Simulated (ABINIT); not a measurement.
# PbSe (Clausthalite): G0W0 with ABINIT, start to end, part 2 of 3

Wanted: ground state, empty states, screening and self-energy for PbSe (Clausthalite).

ABINIT 10.8.3; PBE and many-body steps on it, plane waves. Known limits of the many-body steps: not at the basis limit; model gap, bands may invert with spin-orbit coupling; screening runs away on this mesh; no spin-orbit coupling; coarse k mesh.

So far. Step 2 (Ground state): The gap is direct, at (0.500, 0.000, 0.000).

## (3) Bands along the symmetry lines

Level of this step: DFT, PBE, plane waves, norm-conserving pseudopotentials (ABINIT).

Levels along a band path, at the cheap level, show where the edges lie and whether the meshes to come will hold them.

run.abi reads:

```
acell 3*1.0 Angstrom
rprim 
  -0.000000000000 3.060650000000 3.060650000000
  3.060650000000 0.000000000000 3.060650000000
  3.060650000000 3.060650000000 -0.000000000000
ntypat 2
znucl 82 34
natom 2
typat 1 2
xred 
  0.000000000000 0.000000000000 0.000000000000
  0.500000000000 0.500000000000 0.500000000000
pp_dirpath "pseudos"
pseudos "Pb.upf, Se.upf"
ecut 48
iscf -2
irdden 1
kptopt 0
nkpt 50
kpt 
  0.00000000 0.00000000 0.00000000
  0.06250000 0.00000000 0.06250000
  0.12500000 0.00000000 0.12500000
  0.18750000 0.00000000 0.18750000
  0.25000000 0.00000000 0.25000000
  0.31250000 0.00000000 0.31250000
  0.37500000 0.00000000 0.37500000
  0.43750000 0.00000000 0.43750000
  0.50000000 0.00000000 0.50000000
  0.51562500 0.03125000 0.51562500
  0.53125000 0.06250000 0.53125000
  0.54687500 0.09375000 0.54687500
  0.56250000 0.12500000 0.56250000
  0.57812500 0.15625000 0.57812500
  0.59375000 0.18750000 0.59375000
  0.60937500 0.21875000 0.60937500
  0.62500000 0.25000000 0.62500000
  0.37500000 0.37500000 0.75000000
  0.32812500 0.32812500 0.65625000
  0.28125000 0.28125000 0.56250000
  0.23437500 0.23437500 0.46875000
  0.18750000 0.18750000 0.37500000
  0.14062500 0.14062500 0.28125000
  0.09375000 0.09375000 0.18750000
  0.04687500 0.04687500 0.09375000
  0.00000000 0.00000000 0.00000000
  0.06250000 0.06250000 0.06250000
  0.12500000 0.12500000 0.12500000
  0.18750000 0.18750000 0.18750000
  0.25000000 0.25000000 0.25000000
  0.31250000 0.31250000 0.31250000
  0.37500000 0.37500000 0.37500000
  0.43750000 0.43750000 0.43750000
  0.50000000 0.50000000 0.50000000
  0.50000000 0.46875000 0.53125000
  0.50000000 0.43750000 0.56250000
  0.50000000 0.40625000 0.59375000
  0.50000000 0.37500000 0.62500000
  0.50000000 0.34375000 0.65625000
  0.50000000 0.31250000 0.68750000
  0.50000000 0.28125000 0.71875000
  0.50000000 0.25000000 0.75000000
  0.50000000 0.21875000 0.71875000
  0.50000000 0.18750000 0.68750000
  0.50000000 0.15625000 0.65625000
  0.50000000 0.12500000 0.62500000
  0.50000000 0.09375000 0.59375000
  0.50000000 0.06250000 0.56250000
  0.50000000 0.03125000 0.53125000
  0.50000000 0.00000000 0.50000000
istwfk *1
nband 30
nbdbuf 2
tolwfr 1e-08
nstep 40
prtwf 0
prtvol 0
indata_prefix "in"
outdata_prefix "out"
tmpdata_prefix "tmp"
```

Started as:

```
$ OMP_NUM_THREADS=1 mpirun -n 4 abinit run.abi > log
```

Numbers of over 12 decimals in the logs are rounded to 6 here.

The log of the run:

```text
.Version 10.8.3 of ABINIT. v10.8.2 released Aug 2026.

 Symmetries : space group Fm -3 m (#225); Bravais cF (face-center cubic)
[... echo of the input left out ...]
== DATASET  1 ==================================================================
-   mpi_nproc: 4, omp_nthreads: 1 (-1 if OMP is not activated)

--- !DatasetInfo
iteration_state: {dtset: 1, }
dimensions: {natom: 2, nkpt: 50, mband: 30, nsppol: 1, nspinor: 1, nspden: 1, mpw: 6183, }
cutoff_energies: {ecut:  48.0, pawecutdg:  -1.0, }
electrons: {nelect:   4.60000000E+01, charge:   0.00000000E+00, occopt:   1.00000000E+00, tsmear:   1.00000000E-02, }

 Real(R)+Recip(G) space primitive vectors, cartesian coordinates (Bohr,Bohr^-1):
 R(1)=  0.0000000  5.7837903  5.7837903  G(1)= -0.0864485  0.0864485  0.0864485
 R(2)=  5.7837903  0.0000000  5.7837903  G(2)=  0.0864485 -0.0864485  0.0864485
 R(3)=  5.7837903  5.7837903  0.0000000  G(3)=  0.0864485  0.0864485 -0.0864485
 Unit cell volume ucvol=  3.8696136E+02 bohr^3
 Angles (23,13,12)=  6.00000000E+01  6.00000000E+01  6.00000000E+01 degrees

 getcut: wavevector=  0.0000  0.0000  0.0000  ngfft=  54  54  54
         ecut(hartree)=     48.000   => boxcut(ratio)=   2.11753

--- Pseudopotential description ------------------------------------------------
- Pb Generated using ONCVPSP code by D. R. Hamann
- 82.00000  22.00000  220131                  znucl, zion, pspdat
12 -101130 3 -1 1692                          pspcod,pspxc,lmax,lloc,mmax
     nproj     2     2     2     1
  pspatm : epsatm=   27.21822286
         --- l  ekb(1:nproj) -->
             0   15.655587    1.914583
             1    7.187683    1.168328
             2    3.424574    0.432546
             3    9.337611
 pspatm: atomic psp has been read  and splines computed

- Se Generated using ONCVPSP code by D. R. Hamann
- 34.00000  24.00000  171031                  znucl, zion, pspdat
12 -101130 2 -1 1214                          pspcod,pspxc,lmax,lloc,mmax
     nproj     2     2     2     0
  pspatm : epsatm=   25.39064422
         --- l  ekb(1:nproj) -->
[...]
pspatm: atomic psp has been read  and splines computed

--------------------------------------------------------------------------------

================================================================================
 prteigrs : about to open file out_EIG
 Non-SCF case, kpt    1 (  0.00000  0.00000  0.00000), residuals and eigenvalues=
  5.28E-09  2.94E-09  4.59E-09  7.13E-09  3.34E-09  3.19E-09  4.64E-09  8.17E-09
  1.59E-09  3.18E-09  3.20E-09  6.87E-09  5.31E-09  3.26E-09  2.69E-09  3.77E-09
  5.36E-09  6.29E-09  4.67E-09  9.21E-09  4.33E-09  4.77E-09  8.54E-09  4.72E-09
  4.73E-09  3.09E-09  7.56E-09  6.58E-09  4.01E-09  1.29E-04
 -7.3654E+00 -5.1410E+00 -5.1410E+00 -5.1410E+00 -4.8710E+00 -2.7281E+00
 -2.7281E+00 -2.7281E+00 -1.4721E+00 -1.4721E+00 -1.4720E+00 -1.4720E+00
[...]
Non-SCF case, kpt    2 (  0.06250  0.00000  0.06250), residuals and eigenvalues=
[...]
Non-SCF case, kpt    3 (  0.12500  0.00000  0.12500), residuals and eigenvalues=
[...]
Non-SCF case, kpt   49 (  0.50000  0.03125  0.53125), residuals and eigenvalues=
[...]
Non-SCF case, kpt   50 (  0.50000  0.00000  0.50000), residuals and eigenvalues=
[...]
--- !ResultsGS
iteration_state: {dtset: 1, }
comment   : Summary of ground state results
lattice_vectors:
- [ -0.0000000,   5.7837903,   5.7837903, ]
- [  5.7837903,   0.0000000,   5.7837903, ]
- [  5.7837903,   5.7837903,  -0.0000000, ]
lattice_lengths: [   8.17951,    8.17951,    8.17951, ]
lattice_angles: [ 60.000,  60.000,  60.000, ] # degrees, (23, 13, 12)
lattice_volume:   3.8696136E+02
convergence: {deltae:  0.000E+00, res2:  0.000E+00, residm:  9.961E-09, diffor:  0.000E+00, }
etotal    :  -5.48090736E+02
entropy   :   0.00000000E+00
fermie    :   2.64444545E-01
cartesian_stress_tensor: null
pressure_GPa: null
xred      :
- [  0.0000E+00,   0.0000E+00,   0.0000E+00, Pb]
- [  5.0000E-01,   5.0000E-01,   5.0000E-01, Se]
cartesian_forces: null
force_length_stats: {min: null, max: null, mean: null, }

 Integrated electronic density in atomic spheres:
 ------------------------------------------------
 Atom  Sphere_radius  Integrated_density
[...]
================================================================================

 ----iterations are completed or convergence reached----

 Mean square residual over all n,k,spin=   46.666E-10; max=  99.608E-10
 reduced coordinates (array xred) for    2 atoms
       0.000000000000      0.000000000000      0.000000000000
       0.500000000000      0.500000000000      0.500000000000

 cartesian coordinates (angstrom) at end:
    1      0.000000     0.000000     0.000000
    2      3.060650     3.060650     3.060650
 length scales=  1.889726125908  1.889726125908  1.889726125908 bohr
              =  1.000000000000  1.000000000000  1.000000000000 angstroms
 prteigrs : about to open file out_EIG
 Eigenvalues (hartree) for nkpt=  50  k points:
 kpt#   1, nband= 30, wtk=  1.00000, kpt=  0.0000  0.0000  0.0000 (reduced coord)
[...]
kpt#   2, nband= 30, wtk=  1.00000, kpt=  0.0625  0.0000  0.0625 (reduced coord)
[...]
kpt#   3, nband= 30, wtk=  1.00000, kpt=  0.1250  0.0000  0.1250 (reduced coord)
[...]
kpt#  49, nband= 30, wtk=  1.00000, kpt=  0.5000  0.0313  0.5313 (reduced coord)
[...]
0.46507    0.47188    0.48588    0.68379    0.69676    0.71159
 kpt#  50, nband= 30, wtk=  1.00000, kpt=  0.5000  0.0000  0.5000 (reduced coord)
[...]
-1.47209   -1.47209   -1.47202   -1.47201   -1.47201   -0.35896   -0.35508   -0.35358
  -0.35278   -0.35278   -0.18255   -0.00689    0.08147    0.14569    0.14569    0.40055
   0.47069    0.47069    0.48669    0.68144    0.69270    0.73170

== END DATASET(S) ==============================================================
================================================================================

 -outvars: echo values of variables after computation  --------
            nband          30
             nkpt          50
          spgroup         225
 [... the other variables as echoed above ...]

 Calculation completed.
```

Wall time 41 s (4 MPI ranks of Intel Xeon 6975P-C (Granite Rapids), shared host); peak memory 0.46 GiB; 2.7 min of CPU time.

This step gave:

- gap: 0.2961 eV
- k of the valence top: 0.5, 0.5, 0.5
- k of the conduction bottom: 0.5, 0.5, 0.5
- least direct gap: 0.2961 eV

The gap is 0.296 eV, as in the run before at this level.

The electronic bands at the labelled points (eV, zero at the top of the highest filled band):

```csv
point,band 20,band 21,band 22,band 23,band 24,band 25,band 26,band 27
Γ,-6.31,-1.88,-1.88,-1.88,4.71,4.71,4.71,6.53
halfway,-7.38,-2.60,-2.60,-1.63,2.40,4.56,4.76,4.76
X,-7.38,-4.98,-3.23,-3.23,3.70,5.61,5.61,6.05
halfway,-7.60,-4.87,-3.10,-2.99,3.86,5.10,5.33,5.88
U,-8.04,-4.57,-2.72,-2.39,3.40,4.02,5.44,5.84
jump to K,-8.04,-4.57,-2.72,-2.39,3.40,4.02,5.44,5.84
halfway,-7.80,-2.89,-1.38,-0.43,1.26,2.18,4.21,7.16
Γ,-6.31,-1.88,-1.88,-1.88,4.71,4.71,4.71,6.53
halfway,-7.57,-1.72,-1.72,-1.05,2.17,2.92,2.92,6.54
L,-8.80,-1.47,-1.47,0.00,0.30,1.70,1.70,8.55
halfway,-8.47,-3.25,-2.87,-0.82,1.40,3.43,4.11,7.63
W,-8.02,-4.23,-4.23,-0.79,1.89,4.95,4.95,7.74
halfway,-7.73,-4.77,-3.56,-2.24,3.83,4.12,5.72,6.14
X,-7.38,-4.98,-3.23,-3.23,3.70,5.61,5.61,6.05
```

The electronic bands as a text plot (rows in eV, shown from -8.0 to 6.3 only):

```
    6.0 | +          ++++ +                                  ++++
    5.4 |  ++     +++++++++                                ++   +
    4.8 |++++++++++    ++  +++       ++++              ++++++  +
    4.2 | +     +++      ++   ++++++++  +++           ++     ++
    3.6 |       ++ ++++++++        ++    +++         ++      + ++
    3.0 |                  +       ++      ++       ++
    2.4 |  ++ ++           +++  +++         +++     +       +
    1.8 |    +              ++++ ++          +++++++   +++++
    1.2 |                     +++              +     ++
    0.6 |                                       + +++
    0.0 |                                       *+**
   -0.6 |                     *****          ***    *******
   -1.1 |  ***              **  *  **      **              **
   -1.7 |**   **           ***** ********************
   -2.3 |  *****         ***     ****               **       **
   -2.9 |       ***********     *                    **        **
   -3.5 |                   ****                      **     ****
   -4.1 |         *        *                            *****
   -4.7 |          ********                                 *****
   -5.3 |
   -5.9 |
   -6.5 |****                        ******
   -7.1 |    ***     *           ****      *
   -7.7 |       ***** ****      *           *              ******
         Γ           X  U|K            Γ         L        W     X
```

## (4) Empty states on the mesh, 4×4×4 mesh, 167 bands

The sums over transitions need many empty states on a uniform mesh; this step solves for them.

run.abi reads:

```
acell 3*1.0 Angstrom
rprim 
  -0.000000000000 3.060650000000 3.060650000000
  3.060650000000 0.000000000000 3.060650000000
  3.060650000000 3.060650000000 -0.000000000000
ntypat 2
znucl 82 34
natom 2
typat 1 2
xred 
  0.000000000000 0.000000000000 0.000000000000
  0.500000000000 0.500000000000 0.500000000000
pp_dirpath "pseudos"
pseudos "Pb.upf, Se.upf"
ecut 48
ngkpt 4 4 4
nshiftk 1
shiftk 0 0 0
kptopt 1
chksymbreak 0
iscf -2
irdden 1
istwfk *1
nband 167
nbdbuf 14
tolwfr 1e-09
nstep 60
prtvol 0
indata_prefix "in"
outdata_prefix "out"
tmpdata_prefix "tmp"
```

The log of the run:

```text
.Version 10.8.3 of ABINIT. v10.8.2 released Aug 2026.

 Symmetries : space group Fm -3 m (#225); Bravais cF (face-center cubic)
[... echo of the input left out ...]
== DATASET  1 ==================================================================
-   mpi_nproc: 4, omp_nthreads: 1 (-1 if OMP is not activated)

--- !DatasetInfo
iteration_state: {dtset: 1, }
dimensions: {natom: 2, nkpt: 8, mband: 167, nsppol: 1, nspinor: 1, nspden: 1, mpw: 6183, }
cutoff_energies: {ecut:  48.0, pawecutdg:  -1.0, }
electrons: {nelect:   4.60000000E+01, charge:   0.00000000E+00, occopt:   1.00000000E+00, tsmear:   1.00000000E-02, }

 Real(R)+Recip(G) space primitive vectors, cartesian coordinates (Bohr,Bohr^-1):
 R(1)=  0.0000000  5.7837903  5.7837903  G(1)= -0.0864485  0.0864485  0.0864485
 R(2)=  5.7837903  0.0000000  5.7837903  G(2)=  0.0864485 -0.0864485  0.0864485
 R(3)=  5.7837903  5.7837903  0.0000000  G(3)=  0.0864485  0.0864485 -0.0864485
 Unit cell volume ucvol=  3.8696136E+02 bohr^3
 Angles (23,13,12)=  6.00000000E+01  6.00000000E+01  6.00000000E+01 degrees

 getcut: wavevector=  0.0000  0.0000  0.0000  ngfft=  54  54  54
         ecut(hartree)=     48.000   => boxcut(ratio)=   2.11753

--- Pseudopotential description ------------------------------------------------
- Pb Generated using ONCVPSP code by D. R. Hamann
- 82.00000  22.00000  220131                  znucl, zion, pspdat
12 -101130 3 -1 1692                          pspcod,pspxc,lmax,lloc,mmax
     nproj     2     2     2     1
  pspatm : epsatm=   27.21822286
         --- l  ekb(1:nproj) -->
             0   15.655587    1.914583
             1    7.187683    1.168328
             2    3.424574    0.432546
             3    9.337611
 pspatm: atomic psp has been read  and splines computed

- Se Generated using ONCVPSP code by D. R. Hamann
- 34.00000  24.00000  171031                  znucl, zion, pspdat
12 -101130 2 -1 1214                          pspcod,pspxc,lmax,lloc,mmax
     nproj     2     2     2     0
  pspatm : epsatm=   25.39064422
         --- l  ekb(1:nproj) -->
[...]
pspatm: atomic psp has been read  and splines computed

--------------------------------------------------------------------------------

================================================================================
 prteigrs : about to open file out_EIG
 Non-SCF case, kpt    1 (  0.00000  0.00000  0.00000), residuals and eigenvalues=
  6.84E-10  9.76E-11  9.93E-11  9.38E-11  5.48E-10  1.71E-10  2.35E-10  1.83E-10
  2.42E-10  5.91E-10  3.78E-10  3.15E-10  5.15E-10  5.61E-10  3.49E-10  4.78E-10
  1.24E-10  1.07E-10  3.09E-10  5.00E-10  3.92E-10  1.62E-10  3.11E-10  2.33E-10
[...]
1.74E-09  3.68E-08  1.08E-07  3.73E-07  1.10E-06  1.01E-04  3.45E-04
 -7.3654E+00 -5.1410E+00 -5.1410E+00 -5.1410E+00 -4.8710E+00 -2.7281E+00
 -2.7281E+00 -2.7281E+00 -1.4721E+00 -1.4721E+00 -1.4720E+00 -1.4720E+00
 -1.4720E+00 -3.5442E-01 -3.5442E-01 -3.5442E-01 -3.5427E-01 -3.5427E-01
[...]
3.4891E+00  3.5515E+00  3.5515E+00  3.5515E+00  3.5537E+00  3.5895E+00
  3.5895E+00  3.5895E+00  3.6434E+00  3.6477E+00  3.6477E+00  3.6477E+00
  3.7192E+00  3.7192E+00  3.7192E+00  3.8098E+00  3.8104E+00
 prteigrs : prtvol=0 or 1, do not print more k-points.

--- !ResultsGS
iteration_state: {dtset: 1, }
comment   : Summary of ground state results
lattice_vectors:
- [ -0.0000000,   5.7837903,   5.7837903, ]
- [  5.7837903,   0.0000000,   5.7837903, ]
- [  5.7837903,   5.7837903,  -0.0000000, ]
lattice_lengths: [   8.17951,    8.17951,    8.17951, ]
lattice_angles: [ 60.000,  60.000,  60.000, ] # degrees, (23, 13, 12)
lattice_volume:   3.8696136E+02
convergence: {deltae:  0.000E+00, res2:  0.000E+00, residm:  9.954E-10, diffor:  0.000E+00, }
etotal    :  -5.48090736E+02
entropy   :   0.00000000E+00
fermie    :   2.64444545E-01
cartesian_stress_tensor: null
pressure_GPa: null
xred      :
- [  0.0000E+00,   0.0000E+00,   0.0000E+00, Pb]
- [  5.0000E-01,   5.0000E-01,   5.0000E-01, Se]
cartesian_forces: null
force_length_stats: {min: null, max: null, mean: null, }

 Integrated electronic density in atomic spheres:
 ------------------------------------------------
 Atom  Sphere_radius  Integrated_density
[...]
================================================================================

 ----iterations are completed or convergence reached----

 Mean square residual over all n,k,spin=   38.745E-11; max=  99.537E-11
 reduced coordinates (array xred) for    2 atoms
       0.000000000000      0.000000000000      0.000000000000
       0.500000000000      0.500000000000      0.500000000000

 cartesian coordinates (angstrom) at end:
    1      0.000000     0.000000     0.000000
    2      3.060650     3.060650     3.060650
 length scales=  1.889726125908  1.889726125908  1.889726125908 bohr
              =  1.000000000000  1.000000000000  1.000000000000 angstroms
 prteigrs : about to open file out_EIG
 Eigenvalues (hartree) for nkpt=   8  k points:
 kpt#   1, nband=167, wtk=  0.01563, kpt=  0.0000  0.0000  0.0000 (reduced coord)
[...]
3.42566    3.42566    3.45468    3.45469    3.45469    3.48906    3.48906    3.55154
   3.55154    3.55154    3.55374    3.58952    3.58952    3.58952    3.64336    3.64766
   3.64766    3.64766    3.71922    3.71922    3.71922    3.80979    3.81038
 prteigrs : prtvol=0 or 1, do not print more k-points.

== END DATASET(S) ==============================================================
================================================================================

 -outvars: echo values of variables after computation  --------
            nband         167
             nkpt           8
          spgroup         225
 [... the other variables as echoed above ...]

 Calculation completed.
```

It took 66 s on 4 MPI ranks; peak memory 0.5 GiB.

This step gave:

* gap: 0.2961 eV
* k of the valence top: 0.5, 0, 0
* k of the conduction bottom: 0.5, 0, 0
* least direct gap: 0.2961 eV
* k points computed: 8
* lowest point of the top converged band, above the valence top: 89.4465 eV

On this mesh the gap is 0.296 eV.

## (5) Screening, 4×4×4 mesh, 153 bands, screening to 163.3 eV

The RPA dielectric matrix is built and inverted for each q.

This step: RPA screening on PBE, plane waves, norm-conserving pseudopotentials.

run.abi, as its differences from that of step 4:

```diff
@@ -20,10 +20,11 @@
 chksymbreak 0
-iscf -2
-irdden 1
 istwfk *1
-nband 167
-nbdbuf 14
-tolwfr 1e-09
-nstep 60
-prtvol 0
+occopt 1
+irdwfk 1
+optdriver 3
+nband 153
+ecuteps 6
+inclvkb 2
+awtr 1
+symchi 1
 indata_prefix "in"
```

The log of the run:

```text
.Version 10.8.3 of ABINIT. v10.8.2 released Aug 2026.

 Symmetries : space group Fm -3 m (#225); Bravais cF (face-center cubic)
[... echo of the input left out ...]
== DATASET  1 ==================================================================
-   mpi_nproc: 4, omp_nthreads: 1 (-1 if OMP is not activated)

--- !DatasetInfo
iteration_state: {dtset: 1, }
dimensions: {natom: 2, nkpt: 8, mband: 153, nsppol: 1, nspinor: 1, nspden: 1, mpw: 6183, }
cutoff_energies: {ecut:  48.0, pawecutdg:  -1.0, }
electrons: {nelect:   4.60000000E+01, charge:   0.00000000E+00, occopt:   1.00000000E+00, tsmear:   1.00000000E-02, }

 SCREENING: Calculation of the susceptibility and dielectric matrices

 Based on a program developped by R.W. Godby, V. Olevano, G. Onida, and L. Reining.
 Incorporated in ABINIT by V. Olevano, G.-M. Rignanese, and M. Torrent.
.Using double precision arithmetic ; gwpc =  8

[... cell and pseudopotentials left out ...]
--------------------------------------------------------------------------------

 ==== K-mesh for the wavefunctions ====
 Number of points in the irreducible wedge :     8
[... list of points left out ...]
 Together with 48 symmetry operations and time-reversal symmetry
 yields    64 points in the full Brillouin Zone.

 ==== Q-mesh for the screening function ====
 Number of points in the irreducible wedge :     8
[... list of points left out ...]
 Together with 48 symmetry operations and time-reversal symmetry
 yields    64 points in the full Brillouin Zone.

 setmesh: FFT mesh size selected  =    36x   36x   36
          total number of points  =        46656

 vcoul_init : cutoff-mode = AUXILIARY_FUNCTION
 q-points for optical limit:   1
     1)      0.000010    0.000020    0.000030

- screening: taking advantage of time-reversal symmetry
- Maximum band index for partially occupied states nbvw = 23
- Remaining bands to be divided among processors   nbcw = 130
- Number of bands treated by each node ~32

 Number of electrons calculated from density =   46.0000; Expected =   46.0000
 average of density, n =  0.118875
 r_s =    1.2617
 omega_plasma =   33.2584 [eV]

 calculating chi0 at frequencies [eV] :
  1    0.000000E+00    0.000000E+00
  2    0.000000E+00    3.325835E+01

--------------------------------------------------------------------------------
  q-point number  1        q = ( 0.000000, 0.000000, 0.000000) [r.l.u.]
--------------------------------------------------------------------------------
[... chi0 elements left out ...]
 For q-point:  0.000010 0.000020 0.000030
  dielectric constant = 107.1401
  dielectric constant without local fields = 117.0359

  Average fulfillment of the sum rule on Im[epsilon] for q-point    1 :     56.95  [%]
[... wings left out ...]
  q-point number  2        q = ( 0.250000, 0.000000, 0.000000) [r.l.u.]
--------------------------------------------------------------------------------
[... chi0 elements left out ...]
  Average fulfillment of the sum rule on Im[epsilon] for q-point    2 :     65.40  [%]

 [... 6 further q-points ...]
```

Run time: 87 s. Hardware: 4 MPI ranks; peak memory 2 GiB; 5.8 min of CPU time.

This step gave:

| Item | Value |
| --- | --- |
| ε∞ with local fields, on this mesh, along the program's q direction | 107.1 |
| the same without local fields | 117.0 |
| plasma frequency | 33.26 eV |
| plane waves in the screening matrix | 283 |

Local fields lower ε∞ by 8 %. The value itself is an artefact of the mesh, where one narrow direct gap carries too much weight.

(Continued in part 3 of 3.)

[Paths, hosts, dates, memory and timing lines, banners, echoed tables and standing remarks are left out of the program output.]

[Logs are printed without paths, hosts, clocks, repeated set-up lines and the standing remarks that a program may print on its own settings, such as how far it seeks lower states.]

[Runs of the session that timed out or met a known fault of the program may be left out.]

[Hosts, paths, dates, database ids (printed as entryN), source tags and the programs' standing remarks are cut or masked in the printed files.]

[G0W0 gaps are taken among the corrected bands and points alone; a level outside them can change the order at an edge.]

[Where the unnamed code stands beside ABINIT at settings called matched, ABINIT's density can come from a denser mesh and the files from another edition; pairs whose starting gaps differed by over 0.03 eV were left out, so agreement reads better than it is.]
